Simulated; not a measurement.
# Sommerfeld coefficient and electronic mass enhancement of the layered boride RuB₂

The heat capacity of a metal at a few kelvin counts the electronic levels at the Fermi energy. Band theory supplies such a count, and lattice vibrations raise it by making the electrons heavier. For RuB₂, an orthorhombic superconductor with layers of boron and ruthenium, we ask what Sommerfeld coefficient the computed bands and electron-phonon coupling give, and what mass enhancement the measured coefficient implies. The enhancement matters because the same coupling sets the superconducting transition temperature.

## Heat capacity of band electrons

Let N(ε) be the density of states for both spins and f the Fermi function with chemical potential μ. The particle number and internal energy are

n = ∫ N(ε) f(ε) dε

U = ∫ ε N(ε) f(ε) dε

Both have the form ∫ H(ε) f(ε) dε. With K(ε) = ∫ H dε′ taken from the band bottom up to ε, integration by parts gives

∫ H f dε = ∫ K(ε) (−df/dε) dε

The factor −df/dε is a peak of unit area, even about μ and a few k_BT wide. We assume that N(ε) varies smoothly over this width and expand K to second order about μ. The linear term vanishes by symmetry. The quadratic term needs, with x = (ε − μ)/k_BT,

∫ x² eˣ/(eˣ + 1)² dx = 2 ∫₀^∞ x² [e^(−x) − 2e^(−2x) + 3e^(−3x) − …] dx

= 4 (1 − 1/2² + 1/3² − …) = 4 × π²/12 = π²/3

Hence

∫ H f dε = K(μ) + (π²/6)(k_BT)² H′(μ)

For H = N, a fixed particle number requires, to this order,

(μ − E_F) N(E_F) + (π²/6)(k_BT)² N′(E_F) = 0

For H = εN,

U = U₀ + E_F [(μ − E_F) N(E_F) + (π²/6)(k_BT)² N′(E_F)] + (π²/6)(k_BT)² N(E_F)

The bracket is zero by the previous line. Differentiating the rest by T gives

C = γ_band T, with γ_band = (π²/3) k_B² N(E_F)

## Enhancement by phonons

Now measure the electron energy ω from the Fermi level. Let α²F(Ω) be the spectrum of phonon energies Ω weighted by their coupling to electrons at the Fermi surface. To lowest order in phonon exchange, at zero temperature and with a constant density of states over a wide band −W < ε < W,

Re Σ(ω) = ∫ dΩ α²F(Ω) [∫₀^W dε/(ω − ε − Ω) + ∫₋W⁰ dε/(ω − ε + Ω)]

Principal values are meant. For large W the energy integrals add up to

ln |(Ω − ω)/(Ω + ω)| ≈ −2ω/Ω for |ω| ≪ Ω

With λ = 2 ∫ α²F(Ω)/Ω dΩ this is Re Σ = −λω. A band level at ξ then becomes a quasiparticle at

ω = ξ − λω, so ω = ξ/(1 + λ)

The levels lie closer by the factor 1 + λ, and

γ = (π²/3) k_B² N(E_F) (1 + λ)

This holds only while k_BT is far below the phonon energies; the enhancement fades at higher temperature. Turned round, γ_exp/γ_band − 1 is the whole enhancement, whatever its causes.

## Numbers for RuB₂

| quantity | symbol | value | unit | origin |
| --- | --- | --- | --- | --- |
| density of states at the Fermi level, one spin, per cell | N_↑ | 0.6049 | states/eV | computed [1] |
| formula units per cell | Z | 2 | – | from the cell |
| electron-phonon coupling constant | λ | 0.3887 | – | computed [1] |
| measured Sommerfeld coefficient per mole of formula units (used only for the inverse question): normal-state electronic specific heat coefficient, 250 Oe data | γ_exp | 1.65 | mJ/(mol K²) | measured [2] |
| meshes of the full calculation: k mesh of the density; phonon wavevectors solved; fine mesh of the Fermi-surface sums (the scattering mesh) | meshes | 9×6×8; 3×2×2; 16×8×12 | – | computed [1] |
| size of the change of λ between the two finest scattering meshes | δλ | 8.7 | % | computed [1] |
| measured superconducting transition temperature: Tc from peak in d(chi)/dT | T_c | 1.5 | K | measured [3] |
| logarithmic mean phonon energy | ħω_log | 30.38 | meV | computed [1] |
| Coulomb pseudopotential | μ^* | 0.13 | – | chosen condition |
| volume per atom of the cell used | V_calc | 8.841 | Å³ | computed [1] |
| volume per atom of the measured cell | V_exp | 8.972 | Å³ | cell of a diffraction study, from a crystallographic database (temperature not stated) |

[1] Computed: unnamed code, DFT PBEsol, scalar-relativistic, plane waves, PAW.

[2] Measured: "Possible multigap Type-I superconductivity in the layered Boride RuB$_2$" (2017, arXiv:1709.06954); low-temperature heat capacity; arc-melted polycrystal.

[3] Measured: "Possible multigap Type-I superconductivity in the layered Boride RuB$_2$" (2017, arXiv:1709.06954); SQUID dc magnetic susceptibility at 10 Oe; arc-melted polycrystal.

Constants: e = 1.6022×10⁻¹⁹ C; N_A = 6.0221×10²³ 1/mol; k_B = 1.3806×10⁻²³ J/K; k_B = 8.6173×10⁻⁵ eV/K.

The cell holds two formula units, and there are two spins:

N(E_F) = 2N↑/Z = 2 × 0.6049/2 = 0.6049 states/eV per formula unit

One state per eV and formula unit contributes, with e converting eV to J and 10³ converting J to mJ,

c = (π²/3) k_B² N_A/e

= (π²/3) × (1.3806×10⁻²³)² × 6.0221×10²³/(1.6022×10⁻¹⁹) × 10³

= 2.357 mJ/(mol K²)

The band value and the value with phonons are

γ_band = 2.357 × 0.6049 = 1.426 mJ/(mol K²)

γ = 1.426 × (1 + 0.3887) = 1.980 mJ/(mol K²)

The measured coefficient answers the inverse question:

λ_exp = 1.65/1.426 − 1 = 0.157

λ_exp − λ = 0.157 − 0.3887 = −0.23

A negative remainder cannot be a further enhancement. If the measured value holds for the ideal compound, λ, N(E_F) or both are computed too high.

## A third estimate from the transition temperature

The Allen-Dynes formula for isotropic coupling,

k_BT_c = (ħω_log/1.2) exp{−1.04(1 + λ)/[λ − μ* (1 + 0.62λ)]}

can be solved for λ. Define L as the logarithm of the prefactor over k_BT_c:

L = ln[30.38×10⁻³/(8.6173×10⁻⁵ × 1.2 × 1.5)] = 5.277

Equating L to the fraction in the exponent and collecting the terms in λ gives

λ_Tc = (1.04 + μ* L)/[(1 − 0.62μ* )L − 1.04]

= (1.04 + 0.13 × 5.277)/[(1 − 0.62 × 0.13) × 5.277 − 1.04]

= 1.726/3.812 = 0.453

| step | symbol | value | unit |
| --- | --- | --- | --- |
| density of states per formula unit, both spins | N(E_F) | 0.6049 | states/eV |
| Sommerfeld coefficient for one state per eV and formula unit | c | 2.357 | mJ/(mol K²) per state/eV |
| band value | γ_band | 1.426 | mJ/(mol K²) |
| value with the phonon enhancement | γ | 1.980 | mJ/(mol K²) |
| enhancement implied by the measurement | λ_exp | 0.157 | – |
| enhancement left for other causes | λ_exp - λ | −0.23 | – |
| logarithm of the Allen-Dynes prefactor over T_c | L | 5.277 | – |
| coupling implied by T_c, a third estimate | λ_T_c | 0.453 | – |

| quantity | estimate | reference | unit | estimate less reference |
| --- | --- | --- | --- | --- |
| Sommerfeld coefficient with phonon enhancement | 1.980 | 1.65 (a) | mJ/(mol K²) | +0.330 (+20 %) |
| bare band value | 1.426 | 1.65 (a) | mJ/(mol K²) | −0.224 (−13.6 %) |

(a) Measured: "Possible multigap Type-I superconductivity in the layered Boride RuB$_2$" (2017, arXiv:1709.06954); low-temperature heat capacity; arc-melted polycrystal; stated uncertainty 1.2 %.

## Reading the disagreement

The reference is a low-temperature heat capacity of an arc-melted polycrystal, in a field of 250 Oe that keeps it in the normal state. It lies between the two computed values: the bare band value is 13.6 % too low and the value with phonons 20 % too high. The stated uncertainty of 1.2 % covers neither. The bare value comes closer only because it leaves out an enhancement that a phonon superconductor must have.

The transition temperature helps to decide which input is at fault. It asks for a coupling somewhat above the computed one, and lowering the chosen μ* from 0.13 to 0.10 brings the two nearly together. Even with no Coulomb repulsion at all, μ* = 0, the formula requires λ of about 0.25, still well above 0.157. The full calculation shows that unequal gaps on different parts of the Fermi surface reduce the coupling needed only modestly. This argument, which is not a proof, points to the density of states as the larger error.

If λ stays as computed, N(E_F) must be multiplied by 1.65/1.980 = 0.833 to meet the measurement. Because λ would fall along with N(E_F), a smaller cut of about 13 % is enough. The full calculation shows that the density of states varies steeply here: moving the Fermi level by up to about 0.1 eV takes it from roughly an eighth lower to a fifth higher. A small error in the bands near the Fermi level, a mesh still too coarse for this structure, or a slight departure of the sample from the ideal composition could therefore account for most of the miss. With the lower λ that goes with such a cut, the Allen-Dynes formula would need a μ* of only about 0.06 to keep the measured transition temperature, and unequal gaps would ease this only in part. Disorder or foreign phases in the sample could also shift the measured value. The cell volume is an unlikely cause: the computed cell is 1.5 % smaller than the measured one, which ordinarily broadens the bands and lowers N(E_F).

## The input that limits the accuracy

The density of states limits both answers. It enters γ directly and again through λ, which sums scattering into final states at the Fermi level and so grows as N(E_F) if phonons and matrix elements are unchanged. Then

d ln γ/d ln N(E_F) = 1 + λ/(1 + λ) ≈ 1.3

An error of 10 % in N(E_F) moves γ by about 13 %. The coupling matters less:

d ln γ/d ln λ = λ/(1 + λ) ≈ 0.3

The 8.7 % change of λ between the two finest scattering meshes, which shows that λ is not yet strictly converged, therefore moves γ by only 2 to 3 %.

The inverse question is more delicate, because λ_exp is a small difference from one. Lowering N(E_F) by 10 % raises it by about 0.13, nearly doubling it. The computed bands and coupling thus give γ = 1.980 mJ/(mol K²), 20 % above the measured coefficient. The enhancement of 0.157 is what the measurement implies with these bands, but it is not a reliable electron-phonon coupling for RuB₂.

Measured cost of this study's runs, whether or not they are used above (PBEsol, B2Ru, 6 atoms, cutoff 420 eV), all on 1 × NVIDIA GB200 (shared by up to 2 runs) with 16 threads of Arm Neoverse V2, shared host:

| run | k-mesh | q-mesh | dense mesh | wall time |
| --- | --- | --- | --- | --- |
| cell relaxation | 8×6×6 | – | – | 6.9 s |
| cell relaxation | 10×6×8 | – | – | 9.6 s |
| DFPT phonons and electron-phonon coupling | 9×6×8 | 3×2×2 | 16×8×12 | 72 s |

[Starting structures of one or more of these runs were taken from the Crystallography Open Database.]
